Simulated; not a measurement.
# Collinear magnetic orders of NiO

Does NiO prefer parallel or opposed moments?

Main program and level: unnamed code; PBE with U = 6 eV on Ni d; plane-wave spin-polarised DFT, collinear, default PAW files, self-consistent single point.

## (1) The structure

The structure is cubic, space group Fm-3m (No. 225). Conventional cell: a = 4.172 Å, b = 4.172 Å, c = 4.172 Å, α = 90.00°, β = 90.00°, γ = 90.00°. Nearest to Ni lie 6 O at 2.09 Å. Nearest to O lie 6 Ni at 2.09 Å. Farther neighbours and most contacts between anions are not listed.

## (2) Start 1: ferro +

The density is converged from the given moments; the state reached depends on that start.

All moments start parallel, the simplest order.

The input, input.yaml:

```yaml
crystal:
  lattice:
    - [0.0, 2.0859016414, 2.0859016414]
    - [2.0859016414, 0.0, 2.0859016414]
    - [2.0859016414, 2.0859016414, 0.0]
  atoms:
    - { symbol: Ni, position: [0.0, 0.0, 0.0], spin: 2.0 }
    - { symbol: O, position: [0.5, 0.5, 0.5] }
magnetization:
  spin_polarized: true
kpoints:
  mp_grid: { grid: [12, 12, 12] }
hamiltonian:
  xc: pbe
  hubbard: { sites: [{ species: Ni, l: d, u_eff: 6.0 }] }
scf:
  occupations: { method: fermi_dirac, width: 0.1 }
checkpoint:
  write: ground.run
  compress: false
  write_wavefunctions: false
  write_every: 100000
```

Run with:

```sh
dft run input.yaml --threads 2 --pin off --max-ram 5120MiB --backend cpu --events-out ev --progress --plain --runs-dir out
```

Numbers of over 12 decimals in the logs are rounded to 6 here.

Log:

```text
Ni: projections on atomic orbitals take those of the free atom [Ne] 3s2 3p6 3d8 4s2, of charge +0.00 (hamiltonian.pseudopotentials.projection_atoms); the dataset's partial waves leave at most 1.6e-6 of an orbital's norm unspanned inside its sphere
O: projections on atomic orbitals take those of the free atom [He] 2s2 2p4, of charge +0.00 (hamiltonian.pseudopotentials.projection_atoms); the dataset's partial waves leave at most 1.9e-8 of an orbital's norm unspanned inside its sphere
Engine: dft, aarch64-unknown-linux-gnu
Pseudopotentials: kind: paw
Pseudopotential: Ni, paw, valence charge 18, recommended cutoff 420 eV (normal), Ni.paw
Pseudopotential: O, paw, valence charge 6, recommended cutoff 420 eV (normal), O.paw
Functional definition: PBE
  parameter kappa = 0.804
  parameter beta = 0.066725
  exchange = pbe_x(kappa = kappa, mu = beta*pi^2/3)
  correlation = pbe_c(beta = beta)
Crystal: 2 atoms, lattice volume = 18.151 Å³
Basis set: ecut = 420 eV, 339 PW (Γ)
Bands: 17, of which v1, the nominal top of the filled ones, is band 12 counted from 1 (11 counted from 0)
Symmetry: 48 space group operations
Space group: Fm-3m (ITA 225), of the structure as read, at distance tolerance 2.6e-5 Å
Magnetic group: BNS 225.116 (UNI 1618), of the structure as read, at distance tolerance 2.6e-5 Å
k-points: 72 of 1728
Non-local potential: Ni, projectors of the file, l = 0: 3, l = 1: 2, l = 2: 3, l = 3: 1
Non-local potential: O, projectors of the file, l = 0: 2, l = 1: 2, l = 2: 1
PAW form: soft (Blöchl's): semilocal exchange-correlation on the pseudo side does not see the compensation charge
PAW one-centre angular grid: Ni, 590 points (default); XC on 64 Gauss nodes
PAW one-centre angular grid: O, 110 points (default); XC on 64 Gauss nodes
Initial density: superposition of atomic densities (chi_scale 0.1, normalization cell, long waves kept (reshape's long-wave potential 0.00 eV rms))
Starting moments: Σ|m| = 2 μB on 1 of 2 sites
Initial wavefunctions: pseudopotential atomic-orbital guess
Functional: x = pbe(κ = 0.804, μ = 0.219515), c = pbe(β = 0.066725)
SCF iter   1: F=—  HF=-6405.773204 eV  |F-HF|=—  |Δ(HF+E_count)|=         —  Δρ=3.99e-1 (↑1.06e-1 ↓3.99e-1)  dr2=3.19e1  dr2_m=4.74e0  M=0.578 μB ∫|m|=0.579 μB  β_m=0.30  ethr=3.10e-3  ⟨swp⟩=5.4  Hψ=10486  notcnv=0
preconditioner: auto → none  [metal: Δε(μ)=0.004 eV  Ē_g=16.529 eV  σ=0.100 eV  W_gap=0.01  n_scr=8 (ndim 8)  ℏωp=34.9 eV  f_vac=0.000  D(μ)=1.56/eV (n_scr^D=14)  sad-step TF]
SCF iter   2: F=—  HF=-6402.589289 eV  |F-HF|=—  |Δ(HF+E_count)|=    3.18e0  Δρ=7.74e-2 (↑5.50e-2 ↓7.74e-2)  dr2=6.20e-1  dr2_m=2.76e-1  M=1.736 μB ∫|m|=1.737 μB  β_m=1.00  ethr=3.10e-3  ⟨swp⟩=3.3  Hψ=6854  notcnv=0
SCF iter   3: F=—  HF=-6403.055914 eV  |F-HF|=—  |Δ(HF+E_count)|=   4.67e-1  Δρ=5.04e-2 (↑3.39e-2 ↓5.04e-2)  dr2=2.56e-1  dr2_m=6.79e-2  M=1.901 μB ∫|m|=1.909 μB  β_m=1.00  ethr=2.58e-3  ⟨swp⟩=3.0  Hψ=5913  notcnv=0
SCF iter   4: F=—  HF=-6403.670773 eV  |F-HF|=—  |Δ(HF+E_count)|=   6.15e-1  Δρ=1.81e-2 (↑1.81e-2 ↓1.70e-2)  dr2=1.00e-1  dr2_m=4.80e-3  M=1.955 μB ∫|m|=1.962 μB  β_m=1.00  ethr=1.07e-3  ⟨swp⟩=2.7  Hψ=6070  notcnv=0
SCF iter   5: F=—  HF=-6404.068916 eV  |F-HF|=—  |Δ(HF+E_count)|=   3.98e-1  Δρ=3.05e-2 (↑7.87e-3 ↓3.05e-2)  dr2=1.19e-1  dr2_m=3.36e-2  M=1.999 μB ∫|m|=2.010 μB  β_m=1.00  ethr=4.17e-4  ⟨swp⟩=2.9  Hψ=5045  notcnv=0
SCF iter   6: F=—  HF=-6404.339350 eV  |F-HF|=—  |Δ(HF+E_count)|=   2.70e-1  Δρ=1.80e-2 (↑8.88e-3 ↓1.80e-2)  dr2=9.98e-2  dr2_m=3.59e-3  M=2.000 μB ∫|m|=2.010 μB  β_m=1.00  ethr=4.17e-4  ⟨swp⟩=2.0  Hψ=3645  notcnv=0  defer=5
SCF iter   7: F=—  HF=-6404.492760 eV  |F-HF|=—  |Δ(HF+E_count)|=   1.53e-1  Δρ=6.84e-3 (↑4.07e-3 ↓6.84e-3)  dr2=1.83e-2  dr2_m=3.43e-4  M=2.000 μB ∫|m|=2.009 μB  β_m=0.30  ethr=4.16e-4  ⟨swp⟩=2.2  Hψ=4005  notcnv=0  defer=13
Mixer restart at iter 7: flushing history
spin-set hold released at iteration 7 (site moments contracting): the magnetisation degrees of freedom join the quasi-Newton model from the next iteration; the mixer history was flushed
SCF iter   8: F=—  HF=-6404.585554 eV  |F-HF|=—  |Δ(HF+E_count)|=   9.28e-2  Δρ=2.70e-3 (↑2.41e-3 ↓2.70e-3)  dr2=9.20e-4  dr2_m=5.71e-4  M=2.000 μB ∫|m|=2.008 μB  β_m=0.59  ethr=7.62e-5  ⟨swp⟩=2.4  Hψ=4664  notcnv=0  defer=13
SCF iter   9: F=—  HF=-6404.711752 eV  |F-HF|=—  |Δ(HF+E_count)|=   1.26e-1  Δρ=1.82e-2 (↑6.56e-3 ↓1.82e-2)  dr2=8.27e-2  dr2_m=5.85e-3  M=2.000 μB ∫|m|=2.009 μB  β_m=0.59  ethr=3.83e-6  ⟨swp⟩=2.2  Hψ=5167  notcnv=0  defer=15
SCF iter  10: F=—  HF=-6404.698061 eV  |F-HF|=—  |Δ(HF+E_count)|=   1.37e-2  Δρ=3.36e-3 (↑2.14e-3 ↓3.36e-3)  dr2=3.55e-4  dr2_m=1.20e-3  M=2.000 μB ∫|m|=2.007 μB  β_m=0.80  ethr=3.83e-6  ⟨swp⟩=2.9  Hψ=5505  notcnv=0  defer=18
SCF iter  11: F=—  HF=-6404.698582 eV  |F-HF|=—  |Δ(HF+E_count)|=   5.21e-4  Δρ=9.32e-4 (↑7.05e-4 ↓9.32e-4)  dr2=2.52e-4  dr2_m=5.80e-6  M=2.000 μB ∫|m|=2.007 μB  β_m=0.62  ethr=1.48e-6  ⟨swp⟩=2.0  Hψ=4974  notcnv=0  defer=21
SCF iter  12: F=—  HF=-6404.698483 eV  |F-HF|=—  |Δ(HF+E_count)|=   9.84e-5  Δρ=2.64e-4 (↑2.64e-4 ↓8.04e-5)  dr2=5.99e-6  dr2_m=4.38e-6  M=2.000 μB ∫|m|=2.007 μB  β_m=0.60  ethr=1.05e-6  ⟨swp⟩=2.2  Hψ=3675  notcnv=0  defer=21
SCF iter  13: F=—  HF=-6404.698483 eV  |F-HF|=—  |Δ(HF+E_count)|=   1.56e-7  Δρ=9.14e-5 (↑9.14e-5 ↓8.16e-5)  dr2=7.94e-8  dr2_m=1.23e-6  M=2.000 μB ∫|m|=2.007 μB  β_m=0.80  ethr=4.17e-10  ⟨swp⟩=1.9  Hψ=7585  notcnv=0
SCF iter  14: F=-6404.698484 eV  HF=-6404.698484 eV  |F-HF|=4.20e-9  |Δ(HF+E_count)|=   8.03e-7  Δρ=9.76e-6 (↑9.76e-6 ↓7.28e-6)  dr2=6.99e-10  dr2_m=1.19e-8  M=2.000 μB ∫|m|=2.006 μB  ethr=3.31e-10  ⟨swp⟩=3.0  Hψ=5766  notcnv=0
SCF 1 converged in 14 iterations: F = -6404.698484 eV  dr2 = 6.99e-10
  greatest PAW one-centre occupation: 1.002 electrons in one spin orbital (limit 2), on the Ni atom at site 0 (counted from 0), in its partial waves of l = 1
Symmetry: 8 space group operations
k-points: 242 of 1728
Initial density: read from a saved state, or passed on in memory by an earlier SCF of this step, an earlier step, the calling program or the single point that the run made first
Starting moments: Σ|m| = 2 μB on 1 of 2 sites; this step starts from the density that it was given
Initial wavefunctions: those read from a saved state, or passed on in memory by an earlier step or the calling program
iter 1 solved again at ethr=2.93e-12 eV; its pass at ethr=4.17e-6 eV (dr2=7.02e-10 eV) is discarded
SCF iter   1: F=—  HF=-6404.698484 eV  |F-HF|=—  |Δ(HF+E_count)|=         —  Δρ=9.77e-6 (↑9.77e-6 ↓7.28e-6)  dr2=7.01e-10  dr2_m=1.19e-8  M=2.000 μB ∫|m|=2.006 μB  ethr=2.93e-12  ⟨swp⟩=1.0  Hψ=48370  notcnv=0
preconditioner: auto → none  [insulator: Δε(μ)=2.130 eV  Ē_g=16.511 eV  σ=0.100 eV  W_gap=1.00  n_scr=8 (ndim 8)  ℏωp=34.9 eV  f_vac=0.000  D(μ)=0.00/eV (n_scr^D=0)  ε∞_Penn≈5.5]
an SCF along what the orbitals of the run's state read of its open shells (or to have them read: on a GPU, or by another smearing), with 40 of the crystal's symmetry operations given up (242 k-points in place of 72), reached no lower state that the run goes on to. This is no proof of a minimum
SCF converged after 14 iterations
Magnetization: 2.0000 μB (13.0000 up, 11.0000 down)
Absolute magnetization: 2.0054 μB (∫|ρ↑−ρ↓|, with the PAW one-centre terms)
Spin contamination: 0.0015 ħ² per cell (⟨S²⟩ above its minimum at these occupations)
Per-site moments (μB) at R_I (Å): [(1.716524, 0.860434), (0.208746, 0.860434)]
Free energy (F): -6404.698484 eV
Harris-Foulkes:  -6404.698484 eV  (|F-HF|=4.20e-9)
Internal energy: -6404.698482 eV  (E = F + TS)
E sigma→0 (E₀):  -6404.698483 eV
Entropy (-TS):   -0.000001 eV (-0.001 meV/atom)
Fermi energy:    14.951347 eV
--- Per-component energies (eV) ---
  E_band       = -355.078489
  E_kinetic    = 450.500997
  E_local      = -3981.017380  (includes V_loc(G=0)·N_el)
  E_nonlocal   = 690.117246
  E_hartree    = 1635.224904
  E_xc         = -156.298771
  E_vxc        = -200.500491  (∫ρ·V_xc dr)
  E_hubbard    = 0.747957  (on-site DFT+U / exact-exchange correction)
  E_vhub       = -23.257397  (the Hubbard potential's part of the band-sum identity)
  E_paw        = -1789.177728  (= ΣΔE_a)
  E_vpaw       = -561.376040  (= ΣTr[D̂ρ^β])
  E_aug_tail   = 0.003203  (compensation charges beyond the density's cutoff)
  E_ewald      = -3254.798910
  E_smearing   = -0.000001  (= −TS)
  E_closure    = 0.000000  (closes the sum)
  Σ components = -6404.698484   (vs F -6404.698484, Δ=0.00e0)
Occupation matrices written to <dir>
```

Run time: 10 s. Hardware: 2 threads of Arm Neoverse N1, shared host; peak memory 0.54 GiB; 19 s of CPU time.

In the SCF lines HF is the Harris–Foulkes energy and dr2 the Hartree energy of the density residual, in eV; the loop may stop once dr2 is under the threshold and the program's other checks hold. Hψ counts applications of the Hamiltonian.

Site moment by atom:

```
atom  site moment (μB)
 Ni1              1.72
  O2              0.21
```

The run ends ferromagnetic, with moments up to 1.72 μB.

## (3) Start 2: antiferro q=(0,1/2,1/2) +−

Wavevectors q are in fractions of the reciprocal vectors of the first cell as typed.

Opposed moments come next; the k mesh has the same density, so that energies compare.

The shells start from the occupation matrices of the lowest run so far, in the hope that the orders share one orbital state.

The cell is doubled to 4 atoms to hold this order.

The input, input.yaml:

```yaml
crystal:
  lattice:
    - [0.0, 2.0859016414, 2.0859016414]
    - [4.1718032828, 0.0, 4.1718032828]
    - [4.1718032828, 2.0859016414, 2.0859016414]
  atoms:
    - { symbol: Ni, position: [0.0, 0.0, 0.0], spin: 2.0 }
    - { symbol: Ni, position: [0.0, 0.5, 0.0], spin: -2.0 }
    - { symbol: O, position: [0.5, 0.0, 0.5] }
    - { symbol: O, position: [0.5, 0.5, 0.5] }
magnetization:
  spin_polarized: true
kpoints:
  mp_grid: { grid: [12, 6, 12] }
hamiltonian:
  xc: pbe
  hubbard:
    occupation_matrices:
      a0_more:
        matrix:
          - [0.9974, 0.0, 0.0, 0.0, 0.0]
          - [0.0, 0.998, 0.0, 0.0, 0.0]
          - [0.0, 0.0, 0.998, 0.0, 0.0]
          - [0.0, 0.0, 0.0, 0.9974, 0.0]
          - [0.0, 0.0, 0.0, 0.0, 0.998]
      a0_less:
        matrix:
          - [0.1341, 0.0, 0.0, 0.0, 0.0]
          - [0.0, 0.9973, 0.0, 0.0, 0.0]
          - [0.0, 0.0, 0.9973, 0.0, 0.0]
          - [0.0, 0.0, 0.0, 0.1341, 0.0]
          - [0.0, 0.0, 0.0, 0.0, 0.9973]
    sites:
      - { site: 0, l: d, u_eff: 6.0, starting_ns: [{ spin: up, occupation_matrix: a0_more }, { spin: down, occupation_matrix: a0_less }] }
      - { site: 1, l: d, u_eff: 6.0, starting_ns: [{ spin: up, occupation_matrix: a0_less }, { spin: down, occupation_matrix: a0_more }] }
scf:
  occupations: { method: fermi_dirac, width: 0.1 }
  lower_state_search: "off"
checkpoint:
  write: ground.run
  compress: false
  write_wavefunctions: false
  write_every: 100000
```

Log:

```text
basis.fft_grid_basis auto: the FFT boxes are laid along the combinations [[1, 0, 0], [0, 1, -1], [-1, 0, 1]] of the cell's own vectors, 2.950, 2.950 and 4.172 Å long. The dense box has 20×20×30 points. Along the cell's own vectors, as sized, it would have 20×40×36, 2.40 times as many. basis.fft_grid_basis: typed keeps the cell's own vectors: state it where this run's energies or levels are differenced outside the engine with another run's, or held beside a run that keeps those vectors.
[...]
Crystal: 4 atoms, lattice volume = 36.303 Å³
Basis set: ecut = 420 eV, 681 PW (Γ), FFT grids on a1, a2−a3, −a1+a3
Bands: 32, of which v1, the nominal top of the filled ones, is band 24 counted from 1 (23 counted from 0)
Symmetry: 16 space group operations
[...]
k-points: 100 of 864
[...]
Starting moments: Σ|m| = 4 μB on 2 of 4 sites
Starting magnetic order: antiferromagnet; a translation exchanges its spin sublattices: spin-degenerate at every k-point
[...]
SCF iter   1: F=—  HF=-12810.768393 eV  |F-HF|=—  |Δ(HF+E_count)|=         —  Δρ=1.68e-1 (↑1.68e-1 ↓1.68e-1)  dr2=2.24e1  dr2_m=2.09e0  M=0.000 μB ∫|m|=2.574 μB  β_m=0.30  ethr=3.10e-3  ⟨swp⟩=4.9  Hψ=11057  notcnv=0  defer=111
[...]
spin=Collinear: Kerker preconditioning applied to the charge; magnetization (m = ρ↑ − ρ↓) channel mixes plain (no charge-response kernel on spin).
SCF iter   2: F=—  HF=-12808.641738 eV  |F-HF|=—  |Δ(HF+E_count)|=    2.13e0  Δρ=6.51e-2 (↑6.51e-2 ↓6.51e-2)  dr2=8.00e-1  dr2_m=7.14e-1  M=0.000 μB ∫|m|=3.765 μB  β_m=1.00  ethr=3.10e-3  ⟨swp⟩=3.4  Hψ=7579  notcnv=0  defer=166
[...]
SCF iter  11: F=-12809.376435 eV  HF=-12809.376435 eV  |F-HF|=9.28e-11  |Δ(HF+E_count)|=   2.04e-7  Δρ=3.24e-6 (↑3.24e-6 ↓3.24e-6)  dr2=2.14e-9  dr2_m=2.92e-9  M=0.000 μB ∫|m|=3.805 μB  ethr=2.08e-10  ⟨swp⟩=3.0  Hψ=8394  notcnv=0
SCF 1 converged in 11 iterations: F = -12809.376435 eV  dr2 = 2.14e-9
[...]
SCF converged after 11 iterations
Magnetization: 0.0000 μB (24.0000 up, 24.0000 down)
Absolute magnetization: 3.8127 μB (∫|ρ↑−ρ↓|, with the PAW one-centre terms)
[...]
Per-site moments (μB) at R_I (Å): [(1.723676, 0.860434), (-1.723676, 0.860434), (-0.070840, 0.860434), (0.070840, 0.860434)]
Free energy (F): -12809.376435 eV
[...]
Internal energy: -12809.376433 eV  (E = F + TS)
E sigma→0 (E₀):  -12809.376434 eV
Entropy (-TS):   -0.000002 eV (-0.001 meV/atom)
Fermi energy:    15.062389 eV
[...]
--- Specified on-site occupations, and those of the state reported ---
  electrons in the specified blocks: 16.4978 specified, 16.4902 found
  site 1 (l=d) ↑: largest change of an orbital's occupation 0.0038; electrons 3.2601 specified, 3.2544 found; spectral distance 0.0045
  site 0 (l=d) ↓: largest change of an orbital's occupation 0.0038; electrons 3.2601 specified, 3.2544 found; spectral distance 0.0045
[...]
Occupation matrices written to <dir>
```

The job ended after 7 s (2 threads; peak memory 0.48 GiB; 13 s of CPU time).

Site moment by atom:

```
atom  site moment (μB)
 Ni1              1.72
 Ni2             -1.72
  O3             -0.07
  O4              0.07
```

The run ends antiferromagnetic, with moments up to 1.72 μB, 5.13 meV an atom above the first run in free energy.

(Part 1 of 2 ends here.)

[Logs and program files are shortened in this print: banners, set-up blocks, solver, clock and traceback lines can be left out without a mark of their own.]

[Logs are printed without paths, hosts, clocks, repeated set-up lines and the standing remarks that a program may print on its own settings, such as how far it seeks lower states.]

[Hosts, paths, dates, database ids (printed as entryN), source tags and the programs' standing remarks are cut or masked in the printed files.]

[Where a cell is said to come from a database of computed structures, the database is the Materials Project.]
